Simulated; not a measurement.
**How many bands does the GW gap of As2O3 (layers cut from the bulk crystal) need?**

How do accuracy and time trade against each other in G0W0 on As2O3 (layers cut from the bulk crystal)?

Calculated with an electronic-structure code; G0W0 on PBE, plane waves, PAW; PAW set soft_1.

## (1) Set-up

The cell holds 10 atoms: 4 As and 6 O. Its edges and angles: a = 8.659 Å, b = 4.534 Å, c = 26.400 Å, α = 90.0°, β = 90.0°, γ = 90.0°. It derives from As2O3. Vacuum lies along c.

The structure was relaxed with PBE-D3(BJ). The runs that relaxed it are not among those shown. The Coulomb interaction is cut off across the vacuum.

## (2) 348 empty bands, screening to 28 eV

Now the one-shot GW correction: screening in the RPA, then the self-energy of the levels asked for. This step takes PAW set soft_1 files.

File input.yaml:

```yaml
crystal:
  lattice:
    - [8.6588920235, 0.0, 0.0]
    - [0.0, 4.533718059, 0.0]
    - [0.0, 0.0, 26.4]
  atoms:
    - { symbol: As, position: [0.376900901, 0.3896204861, 0.4692632391] }
    - { symbol: O, position: [1.0079575787, 0.1956647262, 0.4719680831] }
    - { symbol: O, position: [0.5085767173, 0.6955121836, 0.4720436239] }
    - { symbol: O, position: [0.2187790105, 0.5841297016, 0.4997509799] }
    - { symbol: As, position: [0.8763554928, 0.8896309025, 0.4694412533] }
    - { symbol: As, position: [0.0611713772, 0.3896309025, 0.5305587467] }
    - { symbol: O, position: [0.7187478595, 0.0841297016, 0.5002490201] }
    - { symbol: O, position: [0.4289501527, 0.1955121836, 0.5279563761] }
    - { symbol: O, position: [0.9295692913, 0.6956647262, 0.5280319169] }
    - { symbol: As, position: [0.560625969, 0.8896204861, 0.5307367609] }
  periodic: [true, true, false]
kpoints:
  mp_grid: { grid: [2, 4, 1] }
hamiltonian:
  xc: pbe
  pseudopotentials: { kind: paw, paw: { folder: soft_1 } }
scf:
  occupations: { method: fixed }
gw:
  n_empty_bands: 348
  ecut_chi: 28
  qp_bands: [v3, c3]
  qp_kpoints: band_edges
  screening: { model: contour_deformation }
```

Run with:

```console
> dft run input.yaml --threads 4 --pin off --max-ram 17510MiB --backend cpu --events-out ev --progress --plain --runs-dir out
```

Numbers of over 12 decimals in the logs are rounded to 6 here.

Log:

```text
Engine: dft, x86_64-unknown-linux-gnu
Pseudopotentials: kind: paw
Pseudopotential: As, paw, valence charge 15, recommended cutoff 420 eV (normal), soft_1/As.paw
Pseudopotential: O, paw, valence charge 6, recommended cutoff 420 eV (normal), soft_1/O.paw
Functional definition: PBE
  parameter kappa = 0.804
  parameter beta = 0.066725
  exchange = pbe_x(kappa = kappa, mu = beta*pi^2/3)
  correlation = pbe_c(beta = beta)
Crystal: 10 atoms, lattice volume = 1036.384 Å³
Basis set: ecut = 420 eV, 20291 PW (Γ)
Bands: 58, of which v1, the nominal top of the filled ones, is band 48 counted from 1 (47 counted from 0)
Symmetry: 2 space group operations
Space group: P21 (ITA 4), of the structure as read, at distance tolerance 1.0e-4 Å
k-points: 6 of 8 (time reversal used)
Non-local potential: As, projectors of the file, l = 0: 2, l = 1: 2, l = 2: 3, l = 3: 1
Non-local potential: O, projectors of the file, l = 0: 2, l = 1: 2, l = 2: 1
PAW form: soft (Blöchl's): semilocal exchange-correlation on the pseudo side does not see the compensation charge
PAW one-centre angular grid: As, 590 points (default); XC on 64 Gauss nodes
PAW one-centre angular grid: O, 110 points (default); XC on 64 Gauss nodes
Initial density: superposition of atomic densities (neutral atoms: chi_scale 0, normalization atom)
Initial wavefunctions: pseudopotential atomic-orbital guess
Functional: x = pbe(κ = 0.804, μ = 0.219515), c = pbe(β = 0.066725)
SCF iter   1: F=—  HF=-22835.739137 eV  |F-HF|=—  |Δ(HF+E_count)|=         —  Δρ=5.82e-2  dr2=3.53e1  ethr=3.10e-3  ⟨swp⟩=5.8  Hψ=1227  notcnv=0  defer=35
preconditioner: auto → Resta (q_TF=auto, 1.835 Å⁻¹)  ε∞=1.5  [insulator: Δε(μ)=5.093 eV  Ē_g=10.735 eV  n_scr=120 (ndim 8)  ℏωp=7.7 eV  f_vac=0.798  ε∞_Penn≈1.5  vacuum switching on, ρ_ref=8.4e-3 e/Å³]
SCF iter   2: F=—  HF=-22828.652947 eV  |F-HF|=—  |Δ(HF+E_count)|=    7.09e0  Δρ=3.88e-2  dr2=9.64e0  ethr=3.10e-3  ⟨swp⟩=4.0  Hψ=774  notcnv=0  defer=47
SCF iter   3: F=—  HF=-22826.406244 eV  |F-HF|=—  |Δ(HF+E_count)|=    2.25e0  Δρ=9.15e-3  dr2=5.00e-1  ethr=3.10e-3  ⟨swp⟩=3.0  Hψ=631  notcnv=0  defer=47
SCF iter   4: F=—  HF=-22826.357776 eV  |F-HF|=—  |Δ(HF+E_count)|=   4.85e-2  Δρ=3.84e-3  dr2=1.44e-1  ethr=5.21e-4  ⟨swp⟩=3.0  Hψ=596  notcnv=0  defer=48
SCF iter   5: F=—  HF=-22826.332966 eV  |F-HF|=—  |Δ(HF+E_count)|=   2.48e-2  Δρ=1.64e-3  dr2=2.62e-2  ethr=1.50e-4  ⟨swp⟩=2.7  Hψ=528  notcnv=0  defer=48
SCF iter   6: F=—  HF=-22826.327329 eV  |F-HF|=—  |Δ(HF+E_count)|=   5.64e-3  Δρ=3.22e-4  dr2=5.61e-4  ethr=2.73e-5  ⟨swp⟩=2.5  Hψ=497  notcnv=0  defer=48
SCF iter   7: F=—  HF=-22826.327537 eV  |F-HF|=—  |Δ(HF+E_count)|=   2.08e-4  Δρ=1.27e-4  dr2=1.81e-4  ethr=5.84e-7  ⟨swp⟩=3.5  Hψ=726  notcnv=0  defer=48
SCF iter   8: F=—  HF=-22826.327499 eV  |F-HF|=—  |Δ(HF+E_count)|=   3.85e-5  Δρ=2.84e-5  dr2=9.07e-6  ethr=1.89e-7  ⟨swp⟩=2.0  Hψ=441  notcnv=0  defer=47
SCF iter   9: F=—  HF=-22826.327499 eV  |F-HF|=—  |Δ(HF+E_count)|=   1.97e-7  Δρ=1.15e-5  dr2=1.24e-6  ethr=9.45e-9  ⟨swp⟩=3.2  Hψ=691  notcnv=0  defer=40
SCF iter  10: F=—  HF=-22826.327499 eV  |F-HF|=—  |Δ(HF+E_count)|=   1.90e-7  Δρ=5.56e-6  dr2=2.75e-7  ethr=1.30e-9  ⟨swp⟩=2.5  Hψ=519  notcnv=0  defer=40
SCF iter  11: F=-22826.327499 eV  HF=-22826.327499 eV  |F-HF|=5.49e-10  |Δ(HF+E_count)|=   3.81e-8  Δρ=1.19e-6  dr2=1.01e-8  ethr=1.04e-10  ⟨swp⟩=16.7  Hψ=1506  notcnv=0
SCF 1 converged in 11 iterations: F = -22826.327499 eV  dr2 = 1.01e-8
  greatest PAW one-centre occupation: 1.000 electrons in one spin orbital (limit 2), on the As atom at site 5 (counted from 0), in its partial waves of l = 2
NSCF: frozen V_eff on 6 k-points
G₀W₀ screening: q 1/6
[... further progress lines ...]
SCF converged after 11 iterations
Free energy (F): -22826.327499 eV
Harris-Foulkes:  -22826.327499 eV  (|F-HF|=5.49e-10)
Internal energy: -22826.327499 eV  (E = F + TS)
E sigma→0 (E₀):  -22826.327499 eV
Fermi energy:    -6.062723 eV
--- Per-component energies (eV) ---
  E_band       = -2396.298526
  E_kinetic    = 1391.283736
  E_local      = -131266.472491  (includes V_loc(G=0)·N_el)
  E_nonlocal   = -1250.173454
  E_hartree    = 65139.631014
  E_xc         = -705.142825
  E_vxc        = -834.726731  (∫ρ·V_xc dr)
  E_paw        = -9033.731643  (= ΣΔE_a)
  E_vpaw       = -715.478024  (= ΣTr[D̂ρ^β])
  E_aug_tail   = 0.004533  (compensation charges beyond the density's cutoff)
  E_ewald      = 52898.273632
  E_smearing   = -0.000000  (= −TS)
  E_closure    = -0.000000  (closes the sum)
  Σ components = -22826.327499   (vs F -22826.327499, Δ=0.00e0)
--- Band table (eV; the first three rows and the last of 6) ---
  k-point 0: bands = [... 44 lower, -7.2892, -7.0968, -6.7519, -6.0627, -2.0344, -1.7542 (-1.7542°), -1.6617 (-1.6616°), -1.4301 (-1.4301°), ... 6 higher]
  k-point 1: bands = [... 44 lower, -7.3170, -6.9878, -6.9864, -6.3825, -1.7907, -1.5965, -1.5167 (-1.5167°), -1.3956 (-1.3956°), ... 6 higher]
  k-point 2: bands = [... 44 lower, -7.2416, -7.2416, -6.8474, -6.8474, -1.6963, -1.6963, -1.1910, -1.1910, ... 6 higher]
  k-point 5: bands = [... 44 lower, -7.3769, -7.3769, -6.7789, -6.7789, -1.4915, -1.4915, -1.1917, -1.1917, ... 6 higher]
  ° read free of the cell's end (the report's vacuum.weakly_bound_levels)
--- G₀W₀: contour deformation, 5 samples at zero and on the imaginary axis and 1 off it, 8 q-points, 348 empty bands' worth ---
  eigenvalues of the whole cell's RPA ε∞ on this k-mesh (on a slab, of 1 + 4πα/V) = 1.1117, 1.4320, 1.4593; static W/v taken at q = 0 is 0.794192
  gw.qp_kpoints: band_edges: 5 of 6 stored k-points solved, in 1 pass; an edge of the gap read off the rows below is read off those points alone
    valence top: of the k-points left out ik 5 came nearest to being solved in a further pass, in band 48 (counted from 1, as in the quasiparticle table): it holds the edge there only if its correction is more favourable than any solved in that band by at least 0.716 eV; those differ by 0.154 eV
    conduction bottom: of the k-points left out ik 5 came nearest to being solved in a further pass, in band 50 (counted from 1, as in the quasiparticle table): it holds the edge there only if its correction is more favourable than any solved in that band by at least 0.380 eV; those differ by 0.144 eV
    ik  band        ε_KS         Σx   Σc(E_QP)       V_xc       Z   E_QP_lin       E_QP  E_QP is
     0    46     -7.0968   -24.0309     3.7171   -18.9993  0.7781    -8.4452    -8.4112  root
     0    47     -6.7519   -21.6733     2.6248   -17.9363  0.7993    -7.8838    -7.8641  root
     0    48     -6.0627   -22.4452     2.6174   -18.7769  0.8022    -7.1295    -7.1136  root
     0    49     -2.0344    -9.1571    -2.7040   -13.7039  0.8281    -0.1404    -0.1916  root
     0    50     -1.7542    -7.3711    -2.4337   -11.4956  0.8453    -0.0227    -0.0635  root
     0    51     -1.6617    -9.3382    -2.7971   -14.0447  0.8231     0.3057     0.2477  root
     1    46     -6.9878   -21.8955     2.8155   -17.9274  0.7944    -8.1629    -8.1403  root
     1    47     -6.9864   -24.0254     3.5924   -19.1699  0.7812    -8.2795    -8.2494  root
     1    48     -6.3825   -22.3614     2.7516   -18.5023  0.7981    -7.5091    -7.4900  root
     1    49     -1.7907    -9.3496    -2.6838   -13.8716  0.8261     0.1001     0.0475  root
     1    50     -1.5965    -7.6562    -2.4583   -11.7941  0.8418     0.1242     0.0831  root
     1    51     -1.5167    -9.1254    -2.7835   -13.8028  0.8263     0.4347     0.3772  root
     2    46     -7.2416   -22.7153     3.2448   -18.2411  0.7865    -8.4988    -8.4711  root
     2    47     -6.8474   -22.7773     3.1353   -18.4373  0.7890    -8.0780    -8.0521  root
     2    48     -6.8474   -22.7773     3.1353   -18.4373  0.7890    -8.0780    -8.0521  root
     2    49     -1.6963    -9.1957    -2.7106   -13.7296  0.8295     0.1772     0.1270  root
     2    50     -1.6963    -9.1957    -2.7106   -13.7296  0.8295     0.1772     0.1270  root
     2    51     -1.1910    -8.2260    -2.7016   -12.6997  0.8323     0.6310     0.5811  root
     3    46     -7.1870   -24.1617     3.7007   -19.1732  0.7799    -8.5066    -8.4748  root
     3    47     -6.3476   -22.2554     2.6792   -18.4867  0.7998    -7.4553    -7.4372  root
     3    48     -6.3451   -22.2552     2.6781   -18.4881  0.7998    -7.4521    -7.4341  root
     3    49     -1.9248    -8.5096    -2.6802   -13.0041  0.8333    -0.0614    -0.1106  root
     3    50     -1.9209    -8.5101    -2.6788   -13.0021  0.8333    -0.0586    -0.1077  root
     3    51     -1.5447    -9.2144    -2.5934   -13.6118  0.8264     0.3099     0.2593  root
     4    46     -7.1741   -24.1686     3.6324   -19.2866  0.7812    -8.4530    -8.4237  root
     4    47     -6.5854   -22.4346     2.8668   -18.4244  0.7951    -7.7501    -7.7287  root
     4    48     -6.5844   -22.4291     2.8645   -18.4217  0.7952    -7.7486    -7.7272  root
     4    49     -1.7076    -8.7056    -2.6202   -13.0989  0.8314     0.1134     0.0655  root
     4    50     -1.7023    -8.7086    -2.6202   -13.1019  0.8313     0.1186     0.0707  root
     4    51     -1.3598    -9.2524    -2.6513   -13.7302  0.8254     0.5208     0.4667  root
```

It took 97 s on 4 threads of Intel Xeon 6975P-C (Granite Rapids), shared host; peak memory 7.9 GiB.

Numbers from this step:

| Property | Result |
| --- | --- |
| bands summed | 396 |
| plane waves in the screening matrix | 331 |
| q-points in the mesh | 8 |
| G0W0 gap on the mesh | 6.922 eV |
| k of the valence top | 0, 0, 0 |
| k of the conduction bottom | 0, 0, 0 |
| starting gap on the mesh | 4.028 eV |
| Z at the valence top | 0.8022 |
| Z at the conduction bottom | 0.8281 |
| least direct G0W0 gap on the computed points | 6.922 eV |

The gap on the mesh goes from 4.03 eV to 6.92 eV, a correction of +2.89 eV. Between the two edge states, bare exchange in place of the xc potential would open the gap by 8.22 eV, and correlation takes back 5.32 eV.

## (3) 832 empty bands, screening to 50 eV

Bands and screening cutoff are moved together, since each hides the error of the other.

input.yaml: that of step 2 with these lines changed.

```diff
@@ -24,5 +24,6 @@
   occupations: { method: fixed }
+  convergence: { dr2_threshold: 1.0e-10 }
 gw:
-  n_empty_bands: 348
-  ecut_chi: 28
+  n_empty_bands: 832
+  ecut_chi: 50.0
   qp_bands: [v3, c3]
```

Log:

```text
[...]
Crystal: 10 atoms, lattice volume = 1036.384 Å³
Basis set: ecut = 420 eV, 20291 PW (Γ)
Bands: 58, of which v1, the nominal top of the filled ones, is band 48 counted from 1 (47 counted from 0)
[... 1 set-up line as in the run before ...]
[...]
k-points: 6 of 8 (time reversal used)
[...]
SCF iter   1: F=—  HF=-22835.739137 eV  |F-HF|=—  |Δ(HF+E_count)|=         —  Δρ=5.82e-2  dr2=3.53e1  ethr=3.10e-3  ⟨swp⟩=5.8  Hψ=1227  notcnv=0  defer=35
[...]
SCF iter  14: F=-22826.327499 eV  HF=-22826.327499 eV  |F-HF|=1.53e-10  |Δ(HF+E_count)|=  1.53e-10  Δρ=6.59e-8  dr2=3.99e-11  ethr=1.00e-12  ⟨swp⟩=3.0  Hψ=946  notcnv=0
SCF 1 converged in 14 iterations: F = -22826.327499 eV  dr2 = 3.99e-11
[...]
NSCF: frozen V_eff on 6 k-points
G₀W₀ screening: q 1/6
[... further progress lines ...]
SCF converged after 14 iterations
Free energy (F): -22826.327499 eV
[...]
Internal energy: -22826.327499 eV  (E = F + TS)
E sigma→0 (E₀):  -22826.327499 eV
Fermi energy:    -6.062740 eV
[...]
--- Band table (eV; the first three rows and the last of 6) ---
  k-point 0: bands = [... 44 lower, -7.2892, -7.0968, -6.7519, -6.0627, -2.0344, -1.7542 (-1.7542°), -1.6617 (-1.6616°), -1.4301 (-1.4301°), ... 6 higher]
  k-point 1: bands = [... 44 lower, -7.3170, -6.9878, -6.9864, -6.3825, -1.7907, -1.5966, -1.5167 (-1.5167°), -1.3956 (-1.3956°), ... 6 higher]
  k-point 2: bands = [... 44 lower, -7.2416, -7.2416, -6.8475, -6.8475, -1.6963, -1.6963, -1.1910, -1.1910, ... 6 higher]
  k-point 5: bands = [... 44 lower, -7.3769, -7.3769, -6.7790, -6.7790, -1.4916, -1.4916, -1.1917, -1.1917, ... 6 higher]
  ° read free of the cell's end (the report's vacuum.weakly_bound_levels)
[...]
0    46     -7.0968   -24.0309     3.8510   -18.9993  0.7667    -8.3033    -8.2773  root
     0    47     -6.7519   -21.6733     2.6109   -17.9363  0.7878    -7.8977    -7.8781  root
     0    48     -6.0627   -22.4452     2.6412   -18.7769  0.7893    -7.1044    -7.0898  root
     0    49     -2.0344    -9.1571    -2.8790   -13.7039  0.8231    -0.3274    -0.3666  root
     0    50     -1.7542    -7.3711    -2.5938   -11.4956  0.8417    -0.1922    -0.2236  root
     0    51     -1.6617    -9.3382    -2.9815   -14.0447  0.8175     0.1077     0.0633  root
     1    46     -6.9878   -21.8955     2.8116   -17.9274  0.7832    -8.1662    -8.1442  root
     1    47     -6.9864   -24.0253     3.7072   -19.1699  0.7694    -8.1583    -8.1347  root
[...]
4    48     -6.5845   -22.4290     2.8967   -18.4217  0.7833    -7.7145    -7.6950  root
     4    49     -1.7076    -8.7056    -2.7718   -13.0989  0.8266    -0.0484    -0.0861  root
     4    50     -1.7023    -8.7086    -2.7718   -13.1018  0.8266    -0.0432    -0.0809  root
     4    51     -1.3598    -9.2524    -2.7890   -13.7302  0.8197     0.3726     0.3289  root
```

Wall time 7.1 min (4 threads); peak memory 11 GiB.

Numbers from this step:

| Property | Result |
| --- | --- |
| bands summed | 880 |
| plane waves in the screening matrix | 843 |
| q-points in the mesh | 8 |
| G0W0 gap on the mesh | 6.723 eV |
| k of the valence top | 0, 0, 0 |
| k of the conduction bottom | 0, 0, 0 |
| starting gap on the mesh | 4.028 eV |
| Z at the valence top | 0.7893 |
| Z at the conduction bottom | 0.8231 |
| least direct G0W0 gap on the computed points | 6.723 eV |

Against the run with 2×4×1 mesh, 348 empty bands, screening to 28 eV, PAW set soft_1 files, the gap moves by −0.20 eV.

## (4) Convergence and cost

Times are wall times on 4 threads of Intel Xeon 6975P-C (Granite Rapids), shared host, good to a factor of about two.

```tsv
mesh	files	frequency	bands summed	cutoff (eV)	start (eV)	G0W0 (eV)	time	host memory (GiB)
2×4×1	PAW set soft_1	contour deformation	396	28	4.028	6.922	97 s	7.9
2×4×1	PAW set soft_1	contour deformation	880	50	4.028	6.723	7.1 min	11
```

The parts of the quasiparticle energy at the two band edges (eV; QP = start + Σx + Σc − Vxc):

```tsv
run	edge	start	Σx	Σc	Vxc	Z	QP
396 bands	valence top	-6.06	-22.45	2.62	-18.78	0.80	-7.11
396 bands	conduction bottom	-2.03	-9.16	-2.70	-13.70	0.83	-0.19
880 bands	valence top	-6.06	-22.45	2.64	-18.78	0.79	-7.09
880 bands	conduction bottom	-2.03	-9.16	-2.88	-13.70	0.82	-0.37
```

## (5) What came out

- 396 bands, 28 eV: 6.922 eV
- 880 bands, 50 eV: 6.723 eV
- estimated limit in bands and cutoff: 6.56 eV
- mesh and start: 2×4×1, PBE

In words: A line in one over the bands through the two rungs gives 6.56 eV, −0.16 eV from the top rung; with two points alone it is an unchecked estimate. The rungs stand 0.36 eV (396 bands) and 0.16 eV (880 bands) from it. From 396 to 880 bands the gap moves by −0.20 eV while the time grows 4.4-fold. Σc changes by +0.02 eV at the valence top and −0.17 eV at the conduction bottom, so the conduction edge carries most of the change. The mesh in the plane is coarse for a sheet; gap and any exciton binding can still move on denser ones. The many-body steps are scalar-relativistic: spin-orbit coupling is not in them.

[Paths, hosts, dates, memory and timing lines, banners, echoed tables and standing remarks are left out of the program output.]

[Logs are printed without paths, hosts, clocks, repeated set-up lines and the standing remarks that a program may print on its own settings, such as how far it seeks lower states.]

[Runs of the session that timed out or met a known fault of the program may be left out.]

[Cells called generated may have been cut or substituted from an entry of the Crystallography Open Database or the Materials Project.]

[Hosts, paths, dates, database ids (printed as entryN), source tags and the programs' standing remarks are cut or masked in the printed files.]
